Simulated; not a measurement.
# Angle-resolved view of bilayer T-PtSe2, part 2 of 3

Aim: the bands that angle-resolved photoemission would see on bilayer T-PtSe2, and the vacuum level.

From the literature, measured:
- Band energy, valence band maximum of the bilayer, energy below the Fermi level: 0.8 eV (scanning tunnelling spectroscopy; MBE-grown two layers on HOPG; 77 K; Relative to the Fermi level, which depends on substrate and doping; not an intrinsic band energy). “Precise Layer-Dependent Electronic Structure of MBE-Grown PtSe2”, 2021, arxiv:2105.03334.

DFT, PBEsol, plane-wave PAW, default files, scalar-relativistic (the session's first sound run).

So far, gap on the k-mesh (eV): step 3 (relaxing the atoms) 0.553.

## (4) Layer-resolved bands, DOS and potential

This is the main run. States are solved along the surface zone's path and weighed by where they lie along the normal, since photoemission sees the top layers.

The input, input.yaml:

```yaml
crystal:
  lattice:
    - [3.7240000002, 0.0, 0.0]
    - [-1.8620000001, 3.2250786038, 0.0]
    - [0.0, 0.0, 22.593]
  atoms:
    - { symbol: Se, position: [0.3333333333, 0.6666666667, 0.6597212416] }
    - { symbol: Pt, position: [0.0, 0.0, 0.6026506635] }
    - { symbol: Se, position: [0.6666666667, 0.3333333333, 0.5470200766] }
    - { symbol: Se, position: [0.3333333333, 0.6666666667, 0.4529799234] }
    - { symbol: Pt, position: [0.0, 0.0, 0.3973493365] }
    - { symbol: Se, position: [0.6666666667, 0.3333333333, 0.3402787584] }
kpoints:
  mp_grid: { grid: [12, 12, 1] }
scf:
  occupations: { method: fermi_dirac, width: 0.02 }
  n_extra_bands: 9
hamiltonian:
  xc: pbesol
  pseudopotentials: { kind: paw }
output:
  forces: true
  write_potential: true
  volumetric_format: []
  efg: { contact_densities: true }
  dos:
    projected: true
    de: 0.05
    e_range: [-30, 12]
    method: { smearing: { sigma: 0.12, scheme: gaussian } }
  eigenstates:
    kpoints:
      - [0.33333333, 0.33333333, 0.0]
      - [0.31666667, 0.31666667, 0.0]
      - [0.3, 0.3, 0.0]
      - [0.28333333, 0.28333333, 0.0]
      - [0.26666667, 0.26666667, 0.0]
      - [0.25, 0.25, 0.0]
      # [... 40 more points ...]
      - [0.36666667, 0.26666667, 0.0]
      - [0.35, 0.3, 0.0]
    e_range: [-8.0, 6.0]
    unfold:
      supercell_matrix: [[1, 0, 0], [0, 1, 0], [0, 0, 1]]
      layers:
        axis: 3
        edges: [0.163233, 0.415553, 0.575175, 0.575275, 0.836767]
```

Started as:

```sh
$ dft run input.yaml --threads 4 --pin off --max-ram 12288MiB --backend cpu --events-out ev --progress --plain --runs-dir out
```

Numbers of over 12 decimals in the logs are rounded to 6 here.

The program printed:

```text
[...]
Crystal: 6 atoms, lattice volume = 271.346 Å³
Basis set: ecut = 420 eV, 5355 PW (Γ), exchange–correlation on 50×50×320 points (8 copies of the dense FFT grid, shifted against one another)
Bands: 59, of which v1, the nominal top of the filled ones, is band 50 counted from 1 (49 counted from 0)
Symmetry: 12 space group operations
[...]
k-points: 19 of 144
[...]
SCF iter   1: F=—  HF=-46466.766254 eV  |F-HF|=—  |Δ(HF+E_count)|=         —  Δρ=3.67e-3  dr2=1.38e-1  ethr=1.77e-3  ⟨swp⟩=8.8  Hψ=4541  notcnv=0  defer=1
[...]
SCF iter   7: F=-46466.747363 eV  HF=-46466.747363 eV  |F-HF|=3.80e-8  |Δ(HF+E_count)|=   5.43e-7  Δρ=2.20e-6  dr2=1.11e-8  ethr=1.00e-10  ⟨swp⟩=19.6  Hψ=9211  notcnv=0
SCF 1 converged in 7 iterations: F = -46466.747363 eV  dr2 = 1.11e-8
[...]
WARN: The output density's exchange-correlation potential varies sharply where the density is thin. Do not read a vacuum level from v_tot or v_xc, or from such a field of the output density. On a cell that repeats whose density bears no net charge and no dipole along the vacuum's axis use v_es (v_loc + v_h of the components); under efield.dipole_correction with no amplitude use v_es + v_field, which holds any externa [...]
SCF converged after 7 iterations
Free energy (F): -46466.747363 eV
[...]
Internal energy: -46466.746942 eV  (E = F + TS)
E sigma→0 (E₀):  -46466.747152 eV
Entropy (-TS):   -0.000421 eV (-0.070 meV/atom)
Fermi energy:    3.372268 eV
[...]
--- Forces (eV/Å), atoms counted from 1 ---
  atom   1  Se     0.00000000     0.00000000     0.10849974
  atom   2  Pt     0.00000000    -0.00000000     0.12498210
  atom   3  Se     0.00000000    -0.00000000     0.08805819
  atom   4  Se    -0.00000000     0.00000000    -0.08805819
  atom   5  Pt    -0.00000000     0.00000000    -0.12498210
  atom   6  Se     0.00000000    -0.00000000    -0.10849974
  max |Σ_I F_I| component: 5.55e-17 eV/Å
[...]
atom   1  Se V_zz =   -10.271736   η = 0.0000   by run symmetry: allowed
            electrostatic potential = -4703.988856 V   contact ρ = 262406.151575 e/Å³
  atom   2  Pt V_zz =    +8.297674   η = 0.0000   by run symmetry: allowed
            electrostatic potential = -16103.520244 V   contact ρ = 12069400.472693 e/Å³
  atom   3  Se V_zz =    -4.770115   η = 0.0000   by run symmetry: allowed
            electrostatic potential = -4703.694225 V   contact ρ = 262410.219118 e/Å³
  atom   4  Se V_zz =    -4.770115   η = 0.0000   by run symmetry: allowed
            electrostatic potential = -4703.694225 V   contact ρ = 262410.219118 e/Å³
  atom   5  Pt V_zz =    +8.297674   η = 0.0000   by run symmetry: allowed
            electrostatic potential = -16103.520244 V   contact ρ = 12069400.472693 e/Å³
  atom   6  Se V_zz =   -10.271736   η = 0.0000   by run symmetry: allowed
            electrostatic potential = -4703.988856 V   contact ρ = 262406.151575 e/Å³
--- Band table (eV; the first three rows and the last of 19) ---
  k-point 0: bands = [... 46 lower, 1.7323, 2.2253, 2.2253, 3.0697, 4.7824, 4.7824, 5.5394, 5.5394, ... 5 higher]
  k-point 1: bands = [... 46 lower, 1.7567, 2.1444, 2.2358, 3.3008, 4.3991, 4.6423, 5.0277, 5.4675, ... 5 higher]
  k-point 2: bands = [... 46 lower, 1.7390, 2.1094, 2.1904, 2.7868, 4.0919, 4.4027, 4.5315, 5.3213, ... 5 higher]
  k-point 18: bands = [... 46 lower, 0.8841, 0.8841, 1.4087, 1.4087, 3.6081, 3.6081, 5.0440, 5.0440, ... 5 higher]
```

The job ended after 23 s (4 threads of Intel Xeon at 2.50GHz (Skylake/Cascade Lake), shared host; peak memory 0.98 GiB).

Numbers from this step:

```yaml
free_energy: -46466.7474 eV
energy_at_zero_smearing: -46466.7472 eV
fermi_energy: 3.372 eV
gap_on_the_k_mesh: 0.1430 eV
zero_of_energy: valence-band maximum
share_of_occupied_states_in_no_projected_shell: 0.0096 of the occupied states in the window
ionisation_potential_upper_face: 4.717 eV
upper_vacuum_level_less_the_lowest_empty_level_kohn_sham_affinity: 4.574 eV
ionisation_potential_lower_face: 4.717 eV
```

A(k,E), total over k along the path and E. Zero: valence-band maximum.

Ten even steps from '_' (0.1 eV⁻¹) to '@' (7.7 eV⁻¹), each cell a mean:
```
....____________..----::--::------::::--::::::::::::..__....
____________________..------::____________........__________
________________________..__________________________________
________________________..__________________________________
....______......__..::------::..............................
::::::--::..__..----::--------::..::::::::::::::::::....::::
____..::::------..::::..__..::----::::::::------------..____
--::::..::::::......____________..........__________..::----
______________..................____..______________________
__________....::................::::....____________________
____........--====++================::......________________
----::::::==========----==------==++++==::........::::------
======--==--::..__..::------::..__..::==++--::..::------====
::::--==--::....::--::......::--::....::--++****==------::::
--==++==--------::..__......__..::------==++%%@@@@##**++----
==--............::==**********==--::::--====----==----::--==
****++========++++--....__....--==------::::......--==++****
....::======----::..__________..::::::::------------==--....
::--==========--::..::::::::::::::--====------------------::
====::::--====++******************++====------::::::::----==
========----::::::::----------::::::::::::..________..::--==
......__________________________________..::::::::----::....
```
Columns: k along the path (Å⁻¹) from 0 to 2.66; rows upwards: E (eV) from -7.63 to 4.54.

A(k,E), top over k along the path and E. Zero: valence-band maximum.

Ten even steps from '0' (0.04 eV⁻¹) to '9' (3.07 eV⁻¹), each cell a mean:
```
100000001232223321122222220000
000000000012221000000111000000
000000000000000000000000000000
000000000000000000000000000000
110001100122221111111111111111
222220012322322111111222221112
001122221121012321112222223100
322112211100000011111000001233
000000011111111100100000000000
000001111111111122110000000000
001111244443333443211100000000
332224433322322334442011112333
443333210013332101234311233344
122432111221112221123566433221
345443332101110112333589976533
321111112466666532234432332233
665443455311111343332211134566
112344332100000112223333334311
233334432122222123443333332332
432233456666666665433222222234
222222212223332222121100000122
000000000000000000001121122100
```
Columns: k along the path (Å⁻¹) from 0 to 2.66; rows upwards: E (eV) from -7.63 to 4.54.

A(k,E), middle over k along the path and E. Zero: valence-band maximum.

Ten even steps from '_' (0.03 eV⁻¹) to '@' (1.94 eV⁻¹), each cell a mean:
```
::......__________::--......::--::::::----::::::::::......::
____________________..==--==::__________..........__________
________________________..__________________________________
______________________......________________________________
::....__....::......--======--::::::::::::::::::::::::::::::
----====--....::++++----==--==--::----::::::::::::::::::----
____..::--======::----..__..--++==::::::----====----==::____
----::::::::::::::....______..__..::........______....------
______________..::::----------::__....______________________
__________..::::::..::::--::::::--::::..____________________
____....::::--++++**####%%####**++++--::::::..____..________
::::::::--++++++**++++++****++++**##**++::..::----------::::
========++----::....--++++++==......--++++==::..::::::--====
----==++==--....::====::::::==++--....::==++**++==----====--
----==--::::------..............::========++%%@@%%**++==----
==--............::==++++++++++==--::::--====++++**++--::--==
++++========++****--..______..--======------::..::--====++++
....::==++======::..__________..::::::::::::::::::::==--....
..::======++==--::..::::::::::::::--====----============--..
++++----==++++********++++++++********++========----====++++
@@@@%%%%##**==----------====----------++==::..____..::==%%@@
::::::....____________________________..::==++==++++**++--::
```
Columns: k along the path (Å⁻¹) from 0 to 2.66; rows upwards: E (eV) from -7.63 to 4.54.

Peaks of A(k,E) at the labelled points: for each region the eleven nearest the zero at most, each over 6 % of that point's highest, and the highest may be left out; weight and spread sum the levels within three half widths or 0.3 eV, so near peaks share levels. Peaks of the spectral function, the first 40 of 94 rows:

```csv
point,weight on,E (eV),A (1/eV),weight near the peak,rms spread of levels (eV)
K,total,-6.33,3.902,5,0.281
K,total,-6.05,5.097,3,0.139
K,total,-4.57,7.45,4,0.069
K,total,-4.09,3.586,5,0.36
K,total,-3.71,4.942,3,0.178
K,total,-2.73,3.224,3,0.157
K,total,-2.43,5.058,3,0.157
K,total,-1.89,4.728,2,0
K,total,0.31,4.351,2,0
K,total,1.75,4.314,2,0
K,total,4.51,2.165,1,0
K,top,-7.05,0.696,0.658,0.184
K,top,-6.67,1.25,1.014,0.267
K,top,-6.05,2.206,1.267,0.132
K,top,-4.59,3.048,1.645,0.069
K,top,-4.09,1.297,1.934,0.366
K,top,-3.71,2.025,1.168,0.17
K,top,-2.41,1.967,1.046,0.142
K,top,-1.89,1.968,0.842,0
K,top,0.31,1.706,0.786,0
K,top,1.75,1.42,0.656,0
K,top,4.51,0.66,0.304,0
K,middle,-7.05,1.635,1.806,0.181
K,middle,-6.67,2.912,2.121,0.234
K,middle,-4.53,1.678,1.185,0.223
K,middle,-4.09,1.057,1.313,0.346
K,middle,-3.71,1.117,0.766,0.187
K,middle,-2.75,1.346,1.009,0.167
K,middle,-2.43,1.34,1.009,0.167
K,middle,-1.89,0.955,0.385,0
K,middle,0.31,1.114,0.509,0
K,middle,1.75,1.619,0.755,0
K,middle,4.51,0.893,0.415,0
Γ,total,-4.03,8.487,4,0.02
Γ,total,-2.63,2.772,2,0.21
Γ,total,-2.15,4.123,2,0.07
Γ,total,-1.57,5.02,2,0
Γ,total,-1.09,4.822,2,0
Γ,total,-0.23,2.419,1,0
Γ,total,1.49,4.488,2,0
```

The DOS has structure finer than the step of the table below, so its rows give means over 1 eV, whole bins alone (the curve runs from -17.7 to 4.35 eV). Peaks (eV: height): total -13.6: 9.03, -6.0: 8.84, -4.6: 8.91, -3.5: 11.4; Se 4p -7.0: 3.92, -2.1: 4.07, -1.6: 4.82, 1.7: 3.83; Pt 5d -7.0: 2.22, -6.0: 4.88, -4.6: 5.44, -3.5: 9.14; Se 4s -13.6: 7.95; Pt 6s -15.0: 0.351, -7.1: 0.541, -5.8: 0.275, -3.4: 0.557.

* holds the states left over by the projection beside any projected weight of its own. DOS against E, zero at the valence-band maximum; means over each step; values in states/eV/cell:

```csv
E (eV),total,Se 4p,Pt 5d,Se 4s,Pt 6s,Pt 6p*
-17,0,0,0,0,0,0
-16,0.259,0.00759,0.00140,0.177,0.0721,2.0e-4
-15,1.40,0.0762,0.0293,1.04,0.255,0.00249
-14,4.50,0.143,0.322,3.83,0.190,0.00943
-13,1.83,0.0285,0.156,1.64,0.00653,0.00335
-12,0,0,0,0,0,0
-11,0,0,0,0,0,0
-10,0,0,0,0,0,0
-9,0,0,0,0,0,0
-8,0.277,0.163,0.0628,0.00536,0.0435,0.00193
-7,3.78,2.19,1.16,0.0858,0.320,0.0292
-6,6.89,2.95,3.52,0.173,0.191,0.0591
-5,5.58,2.16,2.99,0.217,0.147,0.0635
-4,5.15,1.31,3.60,0.0921,0.0930,0.0561
-3,6.17,2.19,3.53,0.157,0.210,0.0849
-2,5.38,3.51,1.65,0.0775,0.0286,0.115
-1,2.54,2.01,0.424,0.0260,0.00960,0.0694
0,1.46,0.878,0.455,0.0778,0.00506,0.0416
1,3.84,2.44,1.11,0.107,0.0431,0.144
2,2.93,2.03,0.733,0.0443,0.0149,0.0995
3,0.00617,4.6e-4,1.7e-4,4.8e-5,7.1e-5,0.00542
```

This run's widths, added to any smearing of the DOS itself: Gaussian 0.15 eV, Lorentzian 0.2 eV plus 0.05 an eV of depth. Table of intensity by binding energy, zero at the valence-band maximum; values in % of the maximum within 13 eV:

```csv
binding energy (eV),21.2 eV,40.8 eV,1486.7 eV,5414.7 eV,8047.8 eV
-1,1.49,1.02,1.30,1.24,1.26
0,6.52,3.05,4.92,4.43,4.47
1,30.5,12.4,21.3,18.3,18.1
2,63.0,37.7,50.3,46.0,45.6
3,66.4,54.7,60.9,59.2,59.3
4,60.9,58.1,59.4,58.7,58.5
5,66.7,56.1,62.0,60.7,60.9
6,80.3,65.3,73.1,70.8,70.8
7,42.4,27.5,35.9,34.2,34.7
8,7.93,5.27,7.03,6.87,7.10
9,2.56,1.94,2.68,2.79,2.98
10,1.39,1.18,1.92,2.19,2.48
11,0.895,0.946,2.09,2.65,3.17
12,-,1.17,3.86,5.33,6.63
13,-,3.92,17.0,24.4,30.9
14,-,5.69,27.1,39.3,49.9
15,-,1.93,11.6,17.1,22.0
16,-,0.713,3.99,5.88,7.56
17,-,0.368,1.48,2.10,2.65
```

Maxima picked by a test of local sharpness, so broad peaks and shoulders can be missing; peaks within 0.45 eV of a curve's cut are left out. Valence peaks, by row:

```csv
photon energy (eV),binding energy (eV),height (% of the maximum within 13 eV),main shell,its share (%)
21.2,6.029,80.85,Pt 5d,65.41
21.2,4.529,87.39,Pt 5d,73.9
21.2,3.429,100,Pt 5d,82.48
21.2,2.529,61.14,Pt 5d,54.96
21.2,2.029,63.47,Se 4p,53.6
40.8,13.63,7.239,Pt 5d,75.86
40.8,6.029,65.78,Pt 5d,95.74
40.8,4.479,79.58,Pt 5d,97.14
40.8,3.429,100,Pt 5d,98.21
1487,13.63,32.39,Se 4s,82.17
1487,6.029,73.59,Pt 5d,77.18
1487,4.479,83.79,Pt 5d,83.19
1487,3.429,100,Pt 5d,88.56
1487,2.579,52.19,Pt 5d,70.14
1487,2.079,50.88,Pt 5d,62.81
5415,13.63,46.69,Se 4s,87.21
5415,6.029,71.23,Pt 5d,80.77
5415,4.479,82.59,Pt 5d,85.49
5415,3.429,100,Pt 5d,89.7
5415,2.079,46.74,Pt 5d,69.25
8048,13.63,59.18,Se 4s,89.58
8048,6.029,71.17,Pt 5d,79.85
8048,4.479,82.55,Pt 5d,84.49
8048,3.429,100,Pt 5d,88.61
8048,2.079,46.35,Pt 5d,68.98
```

From the valence-band maximum. The planar mean, electrostatic potential by z:

```csv
z (Å),"planar mean, electrostatic potential (eV)"
0,4.72
1,4.72
2,4.72
3,4.72
4,4.72
5,4.70
6,4.41
7,-0.772
8,-5.41
9,-13.6
10,-5.28
11,-0.791
12,-3.25
13,-9.76
14,-11.6
15,-3.72
16,2.95
17,4.62
18,4.71
19,4.72
20,4.72
21,4.72
22,4.72
```

Shapes are the site's partial DOS without matrix elements, which overweights lines from ligand s bands. The intensity by emission energy less the core level's binding energy, zero at the valence-band maximum; read off at these points; values in % of the unpolarised maximum:

```csv
emission energy less the core level's binding energy (eV),Se K-beta valence,"Se K-beta valence, E along x","Se K-beta valence, E along y","Se K-beta valence, E along z",Se L3-N1,Pt L-beta5
-17.50,2.68,2.57,2.57,2.89,8.56,6.82
-17.00,3.03,2.89,2.89,3.32,11.9,7.50
-16.50,3.49,3.29,3.29,3.89,17.5,8.27
-16.00,4.05,3.77,3.77,4.60,26.6,9.14
-15.50,4.71,4.34,4.34,5.45,40.1,10.1
-15.00,5.41,4.94,4.94,6.36,58.2,11.2
-14.50,6.05,5.49,5.49,7.17,79.4,12.3
-14.00,6.53,5.94,5.94,7.72,97.0,13.4
-13.50,6.83,6.28,6.28,7.92,96.6,14.5
-13.00,7.04,6.63,6.63,7.87,74.3,15.7
-12.50,7.36,7.12,7.12,7.84,47.2,16.9
-12.00,7.92,7.85,7.85,8.05,28.5,18.4
-11.50,8.82,8.92,8.92,8.63,18.1,20.2
-11.00,10.1,10.4,10.4,9.63,12.4,22.5
-10.50,12.0,12.5,12.5,11.1,9.09,25.3
-10.00,14.7,15.3,15.3,13.3,7.03,28.9
-9.50,18.4,19.4,19.4,16.5,5.71,33.3
-9.00,24.0,25.4,25.4,21.0,4.89,38.8
-8.50,32.0,34.1,34.1,27.7,4.51,45.3
-8.00,43.2,46.3,46.3,37.0,4.62,52.8
-7.50,56.9,61.2,61.2,48.5,5.28,61.2
-7.00,70.9,76.3,76.3,60.0,6.27,70.0
-6.50,82.0,88.2,88.2,69.5,7.37,78.7
-6.00,88.5,94.4,94.4,76.7,8.53,86.5
-5.65,90.4,95.3,95.3,80.7,9.18,91.2
-5.50,90.7,95.0,95.0,82.1,9.36,92.9
-5.00,90.3,92.7,92.7,85.6,9.52,97.5
-4.50,89.0,90.0,90.0,86.9,8.87,99.8
-4.00,88.4,88.4,88.4,88.5,7.75,99.5
-3.50,90.5,88.7,88.7,94.0,7.26,96.7
-3.00,95.0,90.5,90.5,104,6.78,91.4
-2.50,99.2,91.7,91.7,114,5.79,84.1
-2.25,100.0,91.3,91.3,117,5.27,80.0
-2.00,99.2,89.8,89.8,118,4.77,75.6
-1.50,92.0,82.3,82.3,111,3.75,66.6
-1.00,77.6,68.9,68.9,94.9,2.78,57.7
-0.50,60.0,53.0,53.0,74.0,2.08,49.4
0.00,44.1,38.9,38.9,54.5,1.58,42.1
0.50,32.0,28.3,28.3,39.3,1.19,35.8
1.00,23.5,21.0,21.0,28.6,0.920,30.5
```

[end of part 2 of 3]

[Logs are printed without paths, hosts, clocks, repeated set-up lines and the standing remarks that a program may print on its own settings, such as how far it seeks lower states.]

[Hosts, paths, dates, database ids (printed as entryN), source tags and the programs' standing remarks are cut or masked in the printed files.]

[Maps of the electrostatic potential energy from the program leave out the sawtooth potential of an applied field or a dipole correction, so their vacuum need not be flat; work functions include it.]
